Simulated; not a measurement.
# ZrO2 (P2_1/c): V_Zr, q = 0

How does the lattice of ZrO2 (P2_1/c) respond to V_Zr at charge 0, and which states lie at the filling edge? The model is a cell of 96 host atoms with 1 Zr taken out.

Program: an electronic-structure code. Level of theory: plane-wave PAW DFT, r2SCAN; relaxation and single points of a defect supercell. Results are calculated unless marked as measured.

**1. The starting structure**

The cell holds 95 atoms: 31 Zr and 64 O. Cell: a = 10.304 Å, b = 10.454 Å, c = 10.658 Å, α = 90.0°, β = 99.4°, γ = 90.0°. It derives from ZrO2 (space group P2_1/c). Nearest the centre at fractional (0.638, 0.521, 0.605): O89 at 2.05 Å, O24 at 2.07 Å, O68 at 2.15 Å, O77 at 2.16 Å, O90 at 2.17 Å, O92 at 2.26 Å, O58 at 2.27 Å, Zr1 at 3.35 Å.

The host's dielectric constants go in as inputs: principal values (4.99, 5.46, 5.48) for the electrons alone, principal values (17.55, 22.75, 24.92) with the ions, computed on the host (DFPT, PBEsol, on the r2SCAN cell), and a cell off the functional's own equilibrium shifts the ionic part.

The cell's shortest repeat is 10.3 Å.

**2. Relaxing the atoms, r2SCAN**

Each atom starts 0.05 Å or so off its site in a random direction. Forces are taken at one point at (¼, ¼, ¼).

A first try with fixed occupations did not converge (60 cycles in all, 3.9 s). This run has a Fermi–Dirac width of 0.01 eV.

File q0.relax_smeared/input.yaml:

```yaml
crystal:
  lattice:
    - [10.30448695, 0.0, 0.0035282]
    - [0.0, 10.45403707, 0.0]
    - [-1.74354139, 0.0, 10.51483533]
  atoms:
    - { symbol: Zr, position: [0.36192815, 0.47894413, 0.39512011] }
    - { symbol: Zr, position: [0.36192815, 0.27105587, 0.14512011] }
[... 7 atom lines left out ...]
    - { symbol: O, position: [0.22480158, 0.37131398, 0.48895344] }
    - { symbol: O, position: [0.46539761, 0.33315555, 0.32798759] }
[... 1 atom line left out ...]
    - { symbol: Zr, position: [0.36192815, 0.47894413, 0.89512011] }
    - { symbol: Zr, position: [0.36192815, 0.27105587, 0.64512011] }
[... 5 atom lines left out ...]
    - { symbol: O, position: [0.22480158, 0.37868602, 0.73895344] }
[... 2 atom lines left out ...]
    - { symbol: O, position: [0.46539761, 0.33315555, 0.82798759] }
    - { symbol: O, position: [0.46539761, 0.41684445, 0.57798759] }
[... 4 atom lines left out ...]
    - { symbol: O, position: [0.03460239, 0.58315555, 0.42201241] }
[... 3 atom lines left out ...]
    - { symbol: O, position: [0.27519842, 0.62131398, 0.26104656] }
[... 1 atom line left out ...]
    - { symbol: O, position: [0.46539761, 0.83315555, 0.32798759] }
[... 2 atom lines left out ...]
    - { symbol: Zr, position: [0.36192815, 0.77105587, 0.64512011] }
[... 2 atom lines left out ...]
    - { symbol: O, position: [0.03460239, 0.58315555, 0.92201241] }
    - { symbol: O, position: [0.03460239, 0.66684445, 0.67201241] }
    - { symbol: O, position: [0.27519842, 0.62868602, 0.51104656] }
[... 1 atom line left out ...]
    - { symbol: O, position: [0.27519842, 0.62131398, 0.76104656] }
[... 1 atom line left out ...]
    - { symbol: O, position: [0.46539761, 0.83315555, 0.82798759] }
    - { symbol: O, position: [0.46539761, 0.91684445, 0.57798759] }
    - { symbol: Zr, position: [0.86192815, 0.47894413, 0.39512011] }
[... 1 atom line left out ...]
    - { symbol: Zr, position: [0.63807185, 0.22894413, 0.35487989] }
[... 4 atom lines left out ...]
    - { symbol: O, position: [0.72480158, 0.37868602, 0.23895344] }
[... 1 atom line left out ...]
    - { symbol: O, position: [0.72480158, 0.37131398, 0.48895344] }
[... 2 atom lines left out ...]
    - { symbol: Zr, position: [0.86192815, 0.47894413, 0.89512011] }
    - { symbol: Zr, position: [0.86192815, 0.27105587, 0.64512011] }
    - { symbol: Zr, position: [0.63807185, 0.22894413, 0.85487989] }
[... 2 atom lines left out ...]
    - { symbol: O, position: [0.53460239, 0.16684445, 0.67201241] }
    - { symbol: O, position: [0.77519842, 0.12868602, 0.51104656] }
    - { symbol: O, position: [0.72480158, 0.37868602, 0.73895344] }
    - { symbol: O, position: [0.77519842, 0.12131398, 0.76104656] }
    - { symbol: O, position: [0.72480158, 0.37131398, 0.98895344] }
    - { symbol: O, position: [0.96539761, 0.33315555, 0.82798759] }
    - { symbol: O, position: [0.96539761, 0.41684445, 0.57798759] }
[... 2 atom lines left out ...]
    - { symbol: Zr, position: [0.63807185, 0.72894413, 0.35487989] }
[... 1 atom line left out ...]
    - { symbol: O, position: [0.53460239, 0.58315555, 0.42201241] }
    - { symbol: O, position: [0.53460239, 0.66684445, 0.17201241] }
    - { symbol: O, position: [0.77519842, 0.62868602, 0.01104656] }
[... 1 atom line left out ...]
    - { symbol: O, position: [0.77519842, 0.62131398, 0.26104656] }
    - { symbol: O, position: [0.72480158, 0.87131398, 0.48895344] }
[... 3 atom lines left out ...]
    - { symbol: Zr, position: [0.86192815, 0.77105587, 0.64512011] }
    - { symbol: Zr, position: [0.63807185, 0.72894413, 0.85487989] }
    - { symbol: O, position: [0.53460239, 0.58315555, 0.92201241] }
    - { symbol: O, position: [0.53460239, 0.66684445, 0.67201241] }
    - { symbol: O, position: [0.77519842, 0.62868602, 0.51104656] }
    - { symbol: O, position: [0.72480158, 0.87868602, 0.73895344] }
    - { symbol: O, position: [0.77519842, 0.62131398, 0.76104656] }
[... 2 atom lines left out ...]
    - { symbol: O, position: [0.96539761, 0.91684445, 0.57798759] }
  host:
    repeats: [2, 2, 2]
    atoms:
      - { symbol: Zr, position: [0.72385629, 0.95788826, 0.79024022] }
      - { symbol: Zr, position: [0.72385629, 0.54211174, 0.29024022] }
      # ... 10 more atoms of the perfect host
basis:
  ecutwfc: 500
  xc_grid: 2
hamiltonian:
  xc: r2scan
  pseudopotentials: { kind: paw, paw: { folder: soft_1 } }
kpoints:
  mp_grid: { grid: [1, 1, 1], shift: [0.25, 0.25, 0.25] }
scf:
  occupations: { method: fermi_dirac, width: 0.01 }
  max_iter: 60
output:
  forces: true
  charged_corrections:
    epsilon: [[5.41, 0.0, 0.17], [0.0, 5.46, 0.0], [0.17, 0.0, 5.06]]
    static_epsilon: [[24.57, 0.0, 1.56], [0.0, 22.75, 0.0], [1.56, 0.0, 17.9]]
    defect_position: [0.638072, 0.521056, 0.60488]
relax:
  f_tol: 0.02
  max_steps: 80
  random_displacement: { amplitude: 0.05, seed: 8819 }
checkpoint:
  write: "../q0.relax_smeared.run"
  compress: false
  write_wavefunctions: true
  write_every: 100000
```

Run with:

```sh
$ dft run input.yaml --threads 32 --pin off --max-ram 56524MiB --backend cuda --events-out ev --progress --plain --runs-dir out --max-vram 78GiB
```

What it wrote:

```text
[... repeated set-up lines and file paths are left out, and long positions are rounded to six places ...]
Engine: dft, aarch64-unknown-linux-gnu
[...]
Pseudopotential: Zr, paw, valence charge 12, recommended cutoff 500 eV (meta_gga), soft_1/Zr.paw
Pseudopotential: O, paw, valence charge 6, recommended cutoff 500 eV (meta_gga), soft_1/O.paw
Functional definition: r2SCAN
[...]
Crystal: 95 atoms, lattice volume = 1132.759 Å³
Basis set: ecut = 500 eV, 28759 PW (Γ), exchange–correlation on 160×160×160 points (8 copies of the dense FFT grid, shifted against one another)
Bands: 473, of which v1, the nominal top of the filled ones, is band 378 counted from 1 (377 counted from 0)
[...]
k-points: 1
[...]
Functional: x = r2scan, c = r2scan; τ floored in thin density (d = 2e-4 eV/Å³)
[...]
preconditioner: auto → LDOS  [insulator: Δε(μ)=0.097 eV  Ē_g=17.436 eV  σ=0.010 eV  W_gap=0.98  n_scr=316 (ndim 8)  ℏωp=29.1 eV  f_vac=0.035  D(μ)=3.22/eV (n_scr^D=6)  ε∞_Penn≈3.8  β→1.0]
[...]
SCF 4 converged in 9 iterations: F = -166610.252361 eV  dr2 = 2.09e-5
[...]
relax step   9: F+E_penalty+E_count = -166610.34900526 eV  Δ(F+E_penalty+E_count) = -2.799e-3 eV  max|allowed force component| = 6.243e-2 eV/Å  Δτ_max = 0.0324 Å  (9 SCF iters, dr2 threshold 1.21e-6 e [...]
[... the SCF cycles and remarks between the steps are left out from here to the last step ...]
relax step  14: F+E_penalty+E_count = -166610.93200725 eV  Δ(F+E_penalty+E_count) = -3.756e-1 eV  max|allowed force component| = 1.364e0 eV/Å  Δτ_max = 0.1924 Å  (13 SCF iters, dr2 threshold 1.00e-4 e [...]
[...]
SCF 22 converged in 13 iterations: F = -166611.248271 eV  dr2 = 4.65e-8
[...]
SCF 27 converged in 7 iterations: F = -166611.251143 eV  dr2 = 4.61e-5
[...]
relax step  29: F+E_penalty+E_count = -166611.26434638 eV  Δ(F+E_penalty+E_count) = -2.573e-3 eV  max|allowed force component| = 4.275e-2 eV/Å  Δτ_max = 0.0603 Å  (12 SCF iters, accepted)
[...]
```

The job ended after 35 s (1 × NVIDIA GB200 with 32 threads of Arm Neoverse V2, shared host; peak memory 2.1 GiB; 1.8 min of CPU time).

Relaxation path:

| step | energy less that of the first step (eV) | largest force component (eV/Å) |
| --- | --- | --- |
| 1 | 0.0000 | 2.2691 |
| 3 | -3.1787 | 0.5549 |
| 5 | -3.3376 | 0.1259 |
| 7 | -3.3529 | 0.1326 |
| 9 | -3.3588 | 0.0624 |
| 11 | -3.3653 | 0.0909 |
| 13 | -3.5662 | 1.1206 |
| 15 | -3.5740 | 5.0204 |
| 17 | -4.1700 | 0.7853 |
| 19 | -4.2458 | 0.1260 |
| 21 | -4.2551 | 0.0479 |
| 23 | -4.2610 | 0.1965 |
| 25 | -4.2610 | 0.2579 |
| 27 | -4.2609 | 0.2592 |
| 29 | -4.2742 | 0.0427 |
| 30 | -4.2747 | 0.0197 |

Relaxation steps 15, 17, 25, 27 were tried and not accepted.

The atoms that moved most (Å, from the sites as typed, ahead of the random displacement, the mean shift of all atoms taken out):

| atom | dx | dy | dz | length |
| --- | --- | --- | --- | --- |
| O24 | -1.039 | -0.187 | -0.303 | 1.098 |
| Zr14 | -0.002 | -0.289 | 0.273 | 0.398 |
| Zr1 | 0.135 | 0.145 | -0.186 | 0.272 |
| O90 | 0.198 | 0.106 | -0.142 | 0.266 |
| O92 | 0.138 | 0.111 | 0.113 | 0.210 |
| O68 | 0.089 | -0.099 | 0.146 | 0.198 |
| O58 | 0.140 | -0.120 | -0.041 | 0.189 |
| O10 | -0.003 | 0.172 | -0.076 | 0.188 |

The largest force component ends at 0.0197 eV/Å, within the tolerance of 0.02 eV/Å. The energy fell by 4.27 eV, counted from the randomly displaced start.

Neighbours of the ideal centre at the end:

| atom | distance (Å) |
| --- | --- |
| O89 | 2.130 |
| O77 | 2.283 |
| O68 | 2.346 |
| O90 | 2.437 |
| O58 | 2.446 |
| O92 | 2.457 |
| O24 | 3.110 |
| Zr87 | 3.343 |
| Zr86 | 3.344 |
| Zr1 | 3.367 |

Among the atoms that came to bonding distance: O24–O10 1.48 Å (from 2.55).

**3. Levels and charges at this geometry**

Defect states can disperse in a cell of this size, so the energy is taken again at a 2×2×2 shifted mesh, on the relaxed structure. This run also reports how far each state near the gap is spread.

The sampling is now a 2×2×2 shifted mesh.

File q0.point/input.yaml:

```yaml
crystal:
  checkpoint: "../q0.relax_smeared.run"
  host: checkpoint
basis:
  ecutwfc: 500
  xc_grid: 2
hamiltonian:
  xc: r2scan
  pseudopotentials: { kind: paw, paw: { folder: soft_1 } }
kpoints:
  mp_grid: { grid: [2, 2, 2], shift: [0.5, 0.5, 0.5] }
scf:
  occupations: { method: fermi_dirac, width: 0.01 }
  max_iter: 60
output:
  forces: true
  eigenvalues: true
  charged_corrections:
    epsilon: [[5.41, 0.0, 0.17], [0.0, 5.46, 0.0], [0.17, 0.0, 5.06]]
    static_epsilon: [[24.57, 0.0, 1.56], [0.0, 22.75, 0.0], [1.56, 0.0, 17.9]]
    defect_position: [0.638072, 0.521056, 0.60488]
  eigenstates: { localisation: true }
  populations: true
  band_densities: [{ bands: [v1, v1] }, { bands: [c1, c1] }]
  write_density: true
  write_potential: true
  volumetric_format: npy
checkpoint:
  read: "../q0.relax_smeared.run"
  write: "../q0.point.run"
  compress: false
  write_wavefunctions: false
  write_every: 100000
```

What it wrote:

```text
crystal.checkpoint: the structure is that of <dir>, a `relax` run, at its step 30: its result, under r2scan at a charge of 0 e; 95 atoms read, 0 with a starting moment; crystal.structure_sha256 for th [...]
[...]
Crystal: 95 atoms, lattice volume = 1132.759 Å³
Basis set: ecut = 500 eV, 28759 PW (Γ), exchange–correlation on 160×160×160 points (8 copies of the dense FFT grid, shifted against one another)
Bands: 473, of which v1, the nominal top of the filled ones, is band 378 counted from 1 (377 counted from 0)
[...]
SCF iter   2: F=—  HF=-166611.261282 eV  |F-HF|=—  |Δ(HF+E_count)|=   5.14e-4  Δρ=7.48e-4  dr2=6.50e-3  dr2_τ=5.44e-4  ethr=3.49e-6  ⟨swp⟩=2.0  Hψ=2650  notcnv=0
[...]
SCF iter  15: F=—  HF=-166611.258963 eV  |F-HF|=—  |Δ(HF+E_count)|=   4.30e-8  Δρ=3.80e-6  dr2=2.10e-7  dr2_τ=4.74e-9  ethr=5.81e-11  ⟨swp⟩=2.8  Hψ=2903  notcnv=0
SCF iter  16: F=—  HF=-166611.258963 eV  |F-HF|=—  |Δ(HF+E_count)|=   1.23e-8  Δρ=2.76e-6  dr2=1.14e-7  dr2_τ=2.25e-9  ethr=2.78e-11  ⟨swp⟩=1.0  Hψ=1892  notcnv=0
[...]
SCF 1 converged in 17 iterations: F = -166611.258963 eV  dr2 = 5.15e-8
[...]
SCF converged after 17 iterations
[...]
--- Löwdin populations: 95 sites ---
[...]
spilling = 0.004133 (of n_electrons = 756.000000)
--- Band densities, each state counted as filled ---
[...]
```

It took 8.9 s on 1 × NVIDIA GB200 with 32 threads; peak memory 3 GiB; 54 s of CPU time.

Reading the cycles: dr2 is the Hartree energy of the density residual (eV), the measure of convergence; HF is the Harris–Foulkes estimate of the energy, which meets the free energy F at convergence.

Under r2SCAN at a 2×2×2 shifted mesh the largest force component on this structure is 0.06 eV/Å.

From eigenstates.tsv, first k-point; energies on the run's zero. The participation number counts the atoms that a state is spread over, of 95; bands count from 0.

| spin | band | energy (eV) | occupation | participation | largest share on | share |
| --- | --- | --- | --- | --- | --- | --- |
| both | 372 | 9.278 | 2.00 | 34.9 | O77 | 0.07 |
| both | 373 | 9.308 | 2.00 | 29.7 | O89 | 0.10 |
| both | 374 | 9.359 | 2.00 | 30.7 | O89 | 0.09 |
| both | 375 | 9.401 | 2.00 | 10.8 | O89 | 0.26 |
| both | 376 | 9.447 | 2.00 | 15.9 | O89 | 0.13 |
| both | 377 | 9.501 | 1.91 | 24.9 | O89 | 0.13 |
| both | 378 | 9.550 | 0.28 | 26.5 | O89 | 0.11 |
| both | 379 | 13.367 | 0.00 | 4.9 | O24 | 0.31 |
| both | 380 | 13.973 | 0.00 | 51.8 | Zr26 | 0.04 |
| both | 381 | 14.093 | 0.00 | 47.8 | Zr73 | 0.06 |
| both | 382 | 14.164 | 0.00 | 41.0 | Zr26 | 0.07 |

From the caveats of place-levels on the r2SCAN run of this state at a 2×2×2 shifted mesh, each cut to its opening words:

- charge 0: its alignment with the host at atomic sites is doubtful: the mean over the far sites moves by +0.0737 eV from their farther parts to their nearer, more than [...]
- charge 0: its displacements don't fall off away from the defect: farther atoms stand 0.044 Å off the host's places

**4. Results**

* charge: 0
* total moment: none, the run has no spin polarisation
* energy over the lowest state of this charge, uncorrected: 0.46 eV
* energy gained in the first finished relaxation of this state as set up: 4.27 eV, from the randomly displaced start
* largest displacement from the ideal sites: 1.10 Å
* atoms nearest to the centre: O 2.13, O 2.28, O 2.35, O 2.44, O 2.45, O 2.46 Å
* states at the filling edge: filled in part

**Reading.** At charge 0 the cell relaxes by 4.27 eV from its start (a figure that depends in part on that start) in its first finished relaxation; after the last one (r2SCAN) atoms stand up to 1.10 Å from the ideal sites. place-levels (r2SCAN) holds charge 0 at 2 μB (lowest) and 0 μB (0.46 eV over the lowest), and puts (0/−1) at 0.21 eV above the valence top, with a gap of 4.16 eV. Another run of this charge, with another spin or start, lies 0.46 eV lower under r2SCAN at a 2×2×2 shifted mesh, so this is not the ground state. The energy fell by 4.275 eV from the randomly displaced start; against the sites as typed, O24 ends farthest off, by 1.10 Å, once the mean shift is taken out. Under r2SCAN at a 2×2×2 shifted mesh, some levels at the filling edge are filled in part, under a smearing of 0.01 eV. Fixed occupations did not converge here, and a width of 0.01 eV did. What this leaves open: r2SCAN makes the gap too small and tends to spread out bound carriers.

[Logs are printed without paths, hosts, clocks, repeated set-up lines and the standing remarks that a program may print on its own settings, such as how far it seeks lower states.]

[Hosts, paths, dates, database ids (printed as entryN), source tags and the programs' standing remarks are cut or masked in the printed files.]

[A defect's name tells the site on which it was built; relaxed atoms can leave that site.]

[For some hosts the program warned that the k-mesh of the response run may be too coarse for force constants and the static dielectric constant; such warnings are not shown here.]
